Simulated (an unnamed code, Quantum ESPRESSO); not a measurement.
# MnHO2 monolayer: Hubbard U from linear response, part 2 of 3

Aim: a Hubbard U for Mn in MnHO2 monolayer from linear response.

functionals named at each step; plane waves, U on orthogonalised atomic orbitals unless named otherwise, collinear spin, no spin–orbit coupling.

So far. Step 5 (PBE, q = 0 alone, QE, GBRV): U on Mn is 5.82 eV. All images of the site are shifted together here, so the value is not converged.

**8. Reference state for the response, fixed occupations (PBE, q-mesh 1×2×1, QE, GBRV)**

Level of this step: PBE with U on Mn d by linear response, ortho-atomic projectors, GBRV potentials (Quantum ESPRESSO).

hp.x divides by the density of states at the Fermi energy when occupations are smeared, so a state with whole occupations is run again with fixed ones.

File pw.in:

```
&control
  calculation = 'scf'
  prefix = 'pw'
  outdir = './tmp/'
  pseudo_dir = './pseudo/'
  verbosity = 'low'
/
&system
  ibrav = 0
  nat = 8
  ntyp = 4
  ecutwfc = 45
  ecutrho = 360
  nbnd = 40
  force_symmorphic = .true.
  occupations = 'fixed'
  tot_magnetization = 0
  nspin = 2
/
&electrons
  conv_thr = 2.0e-11
  electron_maxstep = 120
  mixing_beta = 0.3
  mixing_mode = 'plain'
  startingpot = 'file'
  startingwfc = 'file'
/
ATOMIC_SPECIES
  Mn1 54.9380 Mn.upf
  Mn2 54.9380 Mn.upf
  O 15.9990 O.upf
  H 1.0080 H.upf
CELL_PARAMETERS angstrom
  6.35369984 0.00000012 0.00000000
  -1.31282392 2.57250504 0.00000000
  0.00000000 0.00000000 18.05458500
ATOMIC_POSITIONS crystal
  Mn1 0.02684150 0.02684100 0.53187600
  Mn2 0.52684150 0.02684100 0.53187600
  O 0.38981200 0.38981150 0.47256800
  O 0.88981200 0.38981150 0.47256800
  O 0.16824150 0.66824100 0.58459300
  O 0.66824150 0.66824100 0.58459300
  H 0.40304900 0.40304850 0.41540700
  H 0.90304900 0.40304850 0.41540700
K_POINTS automatic
  4 8 1 0 0 0
HUBBARD {ortho-atomic}
U Mn1-3d 1e-08
U Mn2-3d 1e-08
```

Launch:

```sh
$ OMP_NUM_THREADS=1 mpirun -n 4 pw.x -nk 4 -in pw.in > pw.out
```

What it wrote:

```text
[banner, memory and clock lines left out]
Program PWSCF v.7.5 starts
[...]
unit-cell volume          =    1991.4392 (a.u.)^3
     number of atoms/cell      =            8
[...]
number of electrons       =        56.00 (up:  28.00, down:  28.00)
     number of Kohn-Sham states=           40
     kinetic-energy cutoff     =      45.0000  Ry
     charge density cutoff     =     360.0000  Ry
[...]
estimated scf accuracy    <          1.2E-11 Ry
     The total energy is the sum of the following terms:
     one-electron contribution =   -2945.27205503 Ry
     hartree contribution      =    1477.05000258 Ry
     xc contribution           =     -83.72905659 Ry
     ewald contribution        =     997.88720758 Ry
     Hubbard energy            =       0.00000000 Ry
     total magnetization       =    -0.00 Bohr mag/cell
     absolute magnetization    =     7.56 Bohr mag/cell
     convergence has been achieved in  10 iterations
[key lines of the parts left out:]
!    total energy              =    -554.06390146 Ry
```

Read from the output:

| Property | Result |
| --- | --- |
| magnetization | 0 μB |
| final state | antiferromagnetic |
| largest moment | 3.069 μB |

**9. PBE, q-mesh 1×2×1, QE, GBRV**

A mesh of wavevectors stands for a supercell in which the shifted site is farther from its images. hp.x does this by perturbation theory on a saved ground state with a vanishing U.

File hp.in:

```
&inputhp
  prefix = 'pw'
  outdir = './tmp/'
  nq1 = 1, nq2 = 2, nq3 = 1
  conv_thr_chi = 1.0e-06
  iverbosity = 2
/
```

Launch:

```sh
$ OMP_NUM_THREADS=1 mpirun -n 4 hp.x -nk 4 -in hp.in > hp.out
```

What it wrote:

```text
Program HP v.7.5 starts
[...]
Calculation of Hubbard parameters using the HP code based on DFPT
[...]
Exchange-correlation= PBE
[...]
unit-cell volume          =     1991.4392 (a.u.)^3
     number of atoms/cell      =             8
[...]
Input Hubbard parameters (in eV):
[...]
The grid of q-points ( 1, 2, 1)  (  2 q-points ) :
[...]
Calculation for q #   1 = (   0.0000000   0.0000000   0.0000000 )
[...]
G cutoff = 1314.6008  ( 229835 G-vectors)     FFT grid: ( 75, 36,216)
     G cutoff =  657.3004  (  81315 G-vectors)  smooth grid: ( 54, 24,150)
[...]
Atomic wfc used for the projector on the Hubbard manifold are orthogonalized
[...]
atom #  1   q point #   1   iter #   1
      chi:   1  -0.3367832270
      chi:   2   0.0461496704
[...]
atom #  1   q point #   1   iter #   2
      chi:   1   0.1651414497   residue:    0.5019246768
      chi:   2  -0.0680531931   residue:    0.1142028635
[...]
atom #  1   q point #   1   iter #   3
      chi:   1  -0.1023359830   residue:    0.2674774327
[...]
CONVERGENCE HAS BEEN REACHED
[...]
Calculation for q #   2 = (   0.0000000  -1.2349247   0.0000000 )
[...]
unit-cell volume          =    1991.4392 (a.u.)^3
     number of atoms/cell      =            8
[...]
number of electrons       =        56.00 (up:  28.00, down:  28.00)
     number of Kohn-Sham states=           40
     kinetic-energy cutoff     =      45.0000  Ry
     charge density cutoff     =     360.0000  Ry
     Exchange-correlation= PBE
[...]
Hubbard projectors: ortho-atomic
     Hubbard parameters of DFT+U (Dudarev formulation) in eV:
[...]
atomic species   magnetization
[...]
number of k points=    36
[...]
Number of occupied Hubbard levels =   10.3944
     Atomic wfc used for Hubbard projectors are orthogonalized
[...]
G cutoff = 1314.6008  ( 229835 G-vectors)     FFT grid: ( 75, 36,216)
     G cutoff =  657.3004  (  81315 G-vectors)  smooth grid: ( 54, 24,150)
[...]
Atomic wfc used for the projector on the Hubbard manifold are orthogonalized
[...]
chi:   1  -0.3939268093
      chi:   2   0.0000001236
[...]
atom #  1   q point #   2   iter #   8
      chi:   1  -0.1216375039   residue:    0.0002824813
      chi:   2  -0.0000012879   residue:    0.0000019840
[...]
atom #  1   q point #   2   iter #   9
```

The run was stopped unfinished when the time set aside for it ran out, so what it printed is not taken as a result.

**10. Reference state for the response (PBE, q-mesh 1×2×1, QE, GBRV)**

The response needs a tightly converged ground state with the Hubbard machinery on and a vanishing or chosen U.

pw.in, as its differences from that of step 8:

```diff
@@ -15,5 +15,8 @@
   force_symmorphic = .true.
-  occupations = 'fixed'
-  tot_magnetization = 0
+  occupations = 'smearing'
+  smearing = 'fd'
+  degauss = 0.00367493
   nspin = 2
+  starting_magnetization(1) = 0.2467
+  starting_magnetization(2) = -0.2467
 /
@@ -21,7 +24,5 @@
   conv_thr = 2.0e-11
-  electron_maxstep = 120
+  electron_maxstep = 80
   mixing_beta = 0.3
   mixing_mode = 'plain'
-  startingpot = 'file'
-  startingwfc = 'file'
 /
```

Launch:

```sh
$ OMP_NUM_THREADS=1 mpirun -n 4 pw.x -nk 4 -in pw.in > pw.out
```

What it wrote:

```text
[banner, memory and clock lines left out]
Program PWSCF v.7.5 starts
[...]
unit-cell volume          =    1991.4392 (a.u.)^3
     number of atoms/cell      =            8
[...]
number of electrons       =        56.00
     number of Kohn-Sham states=           40
     kinetic-energy cutoff     =      45.0000  Ry
     charge density cutoff     =     360.0000  Ry
[...]
The total energy is F=E-TS. E is the sum of the following terms:
     one-electron contribution =   -2945.22095296 Ry
     hartree contribution      =    1476.99767321 Ry
     xc contribution           =     -83.72773333 Ry
     ewald contribution        =     997.88720758 Ry
     Hubbard energy            =       0.00000000 Ry
     total magnetization       =    -0.00 Bohr mag/cell
     absolute magnetization    =     7.56 Bohr mag/cell
     convergence has been achieved in  19 iterations
[key lines of the parts left out:]
!    total energy              =    -554.06392901 Ry
the Fermi energy is    -0.8316 ev
```

This step gave:

- magnetization: 0 μB
- final state: antiferromagnetic
- largest moment: 3.069 μB

**11. Reference state for the response, fixed occupations (PBE, q-mesh 1×2×1, QE, GBRV)**

hp.x divides by the density of states at the Fermi energy when occupations are smeared, so a state with whole occupations is run again with fixed ones.

pw.in, as its differences from that of step 10:

```diff
@@ -15,8 +15,5 @@
   force_symmorphic = .true.
-  occupations = 'smearing'
-  smearing = 'fd'
-  degauss = 0.00367493
+  occupations = 'fixed'
+  tot_magnetization = 0
   nspin = 2
-  starting_magnetization(1) = 0.2467
-  starting_magnetization(2) = -0.2467
 /
@@ -27,2 +24,4 @@
   mixing_mode = 'plain'
+  startingpot = 'file'
+  startingwfc = 'file'
 /
```

What it wrote:

```text
[banner, memory and clock lines left out]
Program PWSCF v.7.5 starts
[...]
unit-cell volume          =    1991.4392 (a.u.)^3
     number of atoms/cell      =            8
[...]
number of electrons       =        56.00 (up:  28.00, down:  28.00)
     number of Kohn-Sham states=           40
     kinetic-energy cutoff     =      45.0000  Ry
     charge density cutoff     =     360.0000  Ry
[...]
estimated scf accuracy    <          1.2E-11 Ry
     The total energy is the sum of the following terms:
     one-electron contribution =   -2945.27205503 Ry
     hartree contribution      =    1477.05000258 Ry
     xc contribution           =     -83.72905659 Ry
     ewald contribution        =     997.88720758 Ry
     Hubbard energy            =       0.00000000 Ry
     total magnetization       =    -0.00 Bohr mag/cell
     absolute magnetization    =     7.56 Bohr mag/cell
     convergence has been achieved in  10 iterations
[key lines of the parts left out:]
!    total energy              =    -554.06390146 Ry
```

Numbers from this step:

- magnetization: 0 μB
- final state: antiferromagnetic
- largest moment: 3.069 μB

**12. PBE, q-mesh 1×2×1, QE, GBRV**

This input is changed on purpose, to see how the response run answers a poor choice.

File hp.in:

```
&inputhp
  prefix = 'pw'
  outdir = './tmp/'
  nq1 = 1, nq2 = 2, nq3 = 1
  conv_thr_chi = 1.0e-02
  iverbosity = 2
/
```

Launch:

```sh
$ OMP_NUM_THREADS=1 mpirun -n 4 hp.x -nk 4 -in hp.in > hp.out
```

What it wrote:

```text
[banner, memory and clock lines left out]
Program HP v.7.5 starts
[...]
Calculation of Hubbard parameters using the HP code based on DFPT
[...]
Exchange-correlation= PBE
[...]
unit-cell volume          =     1991.4392 (a.u.)^3
     number of atoms/cell      =             8
[...]
Input Hubbard parameters (in eV):
[...]
The grid of q-points ( 1, 2, 1)  (  2 q-points ) :
[...]
Calculation for q #   1 = (   0.0000000   0.0000000   0.0000000 )
[...]
G cutoff = 1314.6008  ( 229835 G-vectors)     FFT grid: ( 75, 36,216)
     G cutoff =  657.3004  (  81315 G-vectors)  smooth grid: ( 54, 24,150)
[...]
Atomic wfc used for the projector on the Hubbard manifold are orthogonalized
[...]
atom #  1   q point #   1   iter #   1
      chi:   1  -0.3367832270
      chi:   2   0.0461496704
[...]
atom #  1   q point #   1   iter #   2
      chi:   1   0.1651414497   residue:    0.5019246768
      chi:   2  -0.0680531931   residue:    0.1142028635
[...]
atom #  1   q point #   1   iter #   3
      chi:   1  -0.1023359830   residue:    0.2674774327
[...]
CONVERGENCE HAS BEEN REACHED
[...]
Calculation for q #   2 = (   0.0000000  -1.2349247   0.0000000 )
[...]
unit-cell volume          =    1991.4392 (a.u.)^3
     number of atoms/cell      =            8
[...]
number of electrons       =        56.00 (up:  28.00, down:  28.00)
     number of Kohn-Sham states=           40
     kinetic-energy cutoff     =      45.0000  Ry
     charge density cutoff     =     360.0000  Ry
     Exchange-correlation= PBE
[...]
Hubbard projectors: ortho-atomic
     Hubbard parameters of DFT+U (Dudarev formulation) in eV:
[...]
atomic species   magnetization
[...]
number of k points=    36
[...]
Number of occupied Hubbard levels =   10.3944
     Atomic wfc used for Hubbard projectors are orthogonalized
[...]
G cutoff = 1314.6008  ( 229835 G-vectors)     FFT grid: ( 75, 36,216)
     G cutoff =  657.3004  (  81315 G-vectors)  smooth grid: ( 54, 24,150)
[...]
Atomic wfc used for the projector on the Hubbard manifold are orthogonalized
[...]
chi:   1  -0.3939268093
      chi:   2   0.0000001236
[...]
atom #  1   q point #   2   iter #   3
[...]
atom #  1   q point #   2   iter #   4
      chi:   1  -0.1235784551   residue:    0.0063061090
      chi:   2  -0.0000003841   residue:    0.0000004970
[...]
CONVERGENCE HAS BEEN REACHED
[...]
q #   1 =  0.000000000   0.000000000   0.000000000
     q #   2 =  0.000000023  -1.234924651   0.000000000
     Post-processing calculation of Hubbard parameters ...
[...]
```

The run finished. A setting was moved off its sound value on purpose, so it serves as a test and not as the result.

The fault put into the input: a response threshold far too loose.

It printed U = 5.64 eV for Mn.

**13. SCF at the computed U (PBE+U (5.64 eV, computed), QE, GBRV)**

A last run at the computed value shows what it does to the state.

pw.in, as its differences from that of step 11:

```diff
@@ -14,9 +14,11 @@
   nbnd = 40
-  force_symmorphic = .true.
-  occupations = 'fixed'
-  tot_magnetization = 0
+  occupations = 'smearing'
+  smearing = 'fd'
+  degauss = 0.00367493
   nspin = 2
+  starting_magnetization(1) = 0.2467
+  starting_magnetization(2) = -0.2467
 /
 &electrons
-  conv_thr = 2.0e-11
+  conv_thr = 2.0e-08
   electron_maxstep = 80
@@ -24,4 +26,2 @@
   mixing_mode = 'plain'
-  startingpot = 'file'
-  startingwfc = 'file'
 /
@@ -48,3 +48,3 @@
 HUBBARD {ortho-atomic}
-U Mn1-3d 1e-08
-U Mn2-3d 1e-08
+U Mn1-3d 5.64
+U Mn2-3d 5.64
```

Launch:

```sh
$ OMP_NUM_THREADS=1 mpirun -n 4 pw.x -nk 4 -in pw.in > pw.out
```

What it wrote:

```text
[banner, memory and clock lines left out]
Program PWSCF v.7.5 starts
[...]
unit-cell volume          =    1991.4392 (a.u.)^3
     number of atoms/cell      =            8
[...]
number of electrons       =        56.00
     number of Kohn-Sham states=           40
     kinetic-energy cutoff     =      45.0000  Ry
     charge density cutoff     =     360.0000  Ry
[...]
The total energy is F=E-TS. E is the sum of the following terms:
     one-electron contribution =   -2944.51852258 Ry
     hartree contribution      =    1476.54698766 Ry
     xc contribution           =     -83.92705941 Ry
     ewald contribution        =     997.88720758 Ry
     Hubbard energy            =       0.29215493 Ry
     total magnetization       =    -0.00 Bohr mag/cell
     absolute magnetization    =     8.79 Bohr mag/cell
     convergence has been achieved in  15 iterations
[key lines of the parts left out:]
!    total energy              =    -553.71923256 Ry
the Fermi energy is    -1.2032 ev
```

Read from the output:

```
magnetization  : 0 μB
final state    : antiferromagnetic
largest moment : 3.455 μB
```

This U comes from the response with the fault named above.

**14. Reference state for the response (PBE, q-mesh 1×2×1, QE, PseudoDojo)**

The response needs a tightly converged ground state with the Hubbard machinery on and a vanishing or chosen U.

The potential files are PseudoDojo's for PBE; pw.x takes the functional from them.

pw.in, as its differences from that of step 13:

```diff
@@ -11,5 +11,6 @@
   ntyp = 4
-  ecutwfc = 45
-  ecutrho = 360
+  ecutwfc = 84.0001
+  ecutrho = 336
   nbnd = 40
+  force_symmorphic = .true.
   occupations = 'smearing'
@@ -22,4 +23,4 @@
 &electrons
-  conv_thr = 2.0e-08
-  electron_maxstep = 80
+  conv_thr = 2.0e-11
+  electron_maxstep = 120
   mixing_beta = 0.3
@@ -48,3 +49,3 @@
 HUBBARD {ortho-atomic}
-U Mn1-3d 5.64
-U Mn2-3d 5.64
+U Mn1-3d 1e-08
+U Mn2-3d 1e-08
```

What it wrote:

```text
[banner, memory and clock lines left out]
Program PWSCF v.7.5 starts
[...]
Message from routine set_cutoff:
     ecutrho < 4*ecutwfc, are you sure?
[...]
unit-cell volume          =    1991.4392 (a.u.)^3
     number of atoms/cell      =            8
[...]
number of electrons       =        56.00
     number of Kohn-Sham states=           40
[...]
The total energy is F=E-TS. E is the sum of the following terms:
     one-electron contribution =   -2932.70117877 Ry
     hartree contribution      =    1472.38908317 Ry
     xc contribution           =    -107.95293221 Ry
     ewald contribution        =     997.88720758 Ry
     Hubbard energy            =       0.00000000 Ry
     total magnetization       =     0.00 Bohr mag/cell
     absolute magnetization    =     7.61 Bohr mag/cell
     convergence has been achieved in  18 iterations
[key lines of the parts left out:]
!    total energy              =    -570.37793576 Ry
the Fermi energy is    -0.8249 ev
```

Numbers from this step:

```yaml
magnetization: 0 μB
final_state: antiferromagnetic
largest_moment: 3.09 μB
```

**15. Reference state for the response, fixed occupations (PBE, q-mesh 1×2×1, QE, PseudoDojo)**

hp.x divides by the density of states at the Fermi energy when occupations are smeared, so a state with whole occupations is run again with fixed ones.

pw.in, as its differences from that of step 14:

```diff
@@ -15,8 +15,5 @@
   force_symmorphic = .true.
-  occupations = 'smearing'
-  smearing = 'fd'
-  degauss = 0.00367493
+  occupations = 'fixed'
+  tot_magnetization = 0
   nspin = 2
-  starting_magnetization(1) = 0.2467
-  starting_magnetization(2) = -0.2467
 /
@@ -27,2 +24,4 @@
   mixing_mode = 'plain'
+  startingpot = 'file'
+  startingwfc = 'file'
 /
```

What it wrote:

```text
[banner, memory and clock lines left out]
Program PWSCF v.7.5 starts
[...]
Message from routine set_cutoff:
     ecutrho < 4*ecutwfc, are you sure?
[...]
unit-cell volume          =    1991.4392 (a.u.)^3
     number of atoms/cell      =            8
[...]
number of electrons       =        56.00 (up:  28.00, down:  28.00)
     number of Kohn-Sham states=           40
[...]
estimated scf accuracy    <          7.9E-12 Ry
     The total energy is the sum of the following terms:
     one-electron contribution =   -2932.74714005 Ry
     hartree contribution      =    1472.43618319 Ry
     xc contribution           =    -107.95416098 Ry
     ewald contribution        =     997.88720758 Ry
     Hubbard energy            =       0.00000000 Ry
     total magnetization       =     0.00 Bohr mag/cell
     absolute magnetization    =     7.62 Bohr mag/cell
     convergence has been achieved in  10 iterations
[key lines of the parts left out:]
!    total energy              =    -570.37791025 Ry
```

Read from the output:

```yaml
magnetization: 0 μB
final_state: antiferromagnetic
largest_moment: 3.09 μB
```

**16. PBE, q-mesh 1×2×1, QE, PseudoDojo**

Another set of potentials brings other atomic orbitals, on which U is defined. hp.x does this by perturbation theory on a saved ground state with a vanishing U.

File hp.in:

```
&inputhp
  prefix = 'pw'
  outdir = './tmp/'
  nq1 = 1, nq2 = 2, nq3 = 1
  conv_thr_chi = 1.0e-06
  iverbosity = 2
/
```

Launch:

```sh
$ OMP_NUM_THREADS=1 mpirun -n 4 hp.x -nk 4 -in hp.in > hp.out
```

What it wrote:

```text
Program HP v.7.5 starts
[...]
Calculation of Hubbard parameters using the HP code based on DFPT
[...]
Exchange-correlation= PBE
[...]
unit-cell volume          =     1991.4392 (a.u.)^3
     number of atoms/cell      =             8
[...]
Input Hubbard parameters (in eV):
[...]
The grid of q-points ( 1, 2, 1)  (  2 q-points ) :
[...]
Calculation for q #   1 = (   0.0000000   0.0000000   0.0000000 )
[...]
G cutoff = 1226.9607  ( 206955 G-vectors)     FFT grid: ( 72, 32,200)
[...]
Atomic wfc used for the projector on the Hubbard manifold are orthogonalized
[...]
atom #  1   q point #   1   iter #   1
      chi:   1  -0.3238387403
      chi:   2   0.0390932124
[...]
atom #  1   q point #   1   iter #   2
      chi:   1   0.1012578021   residue:    0.4250965424
      chi:   2  -0.0412033494   residue:    0.0802965618
[...]
atom #  1   q point #   1   iter #   3
      chi:   1  -0.1175952751   residue:    0.2188530772
[...]
atom #  1   q point #   1   iter #   7
      chi:   1  -0.1151036639   residue:    0.0000055051
      chi:   2   0.0045051411   residue:    0.0001142242
[...]
atom #  1   q point #   1   iter #   8
```

The run was stopped unfinished when the time set aside for it ran out, so what it printed is not taken as a result.

[end of part 2 of 3]

[Logs and program files are shortened in this print: banners, set-up blocks, solver, clock and traceback lines can be left out without a mark of their own.]

[Logs are printed without paths, hosts, clocks, repeated set-up lines and the standing remarks that a program may print on its own settings, such as how far it seeks lower states.]

[Hosts, paths, dates, database ids (printed as entryN), source tags and the programs' standing remarks are cut or masked in the printed files.]

[Where a cell is said to come from a database of computed structures, the database is the Materials Project.]
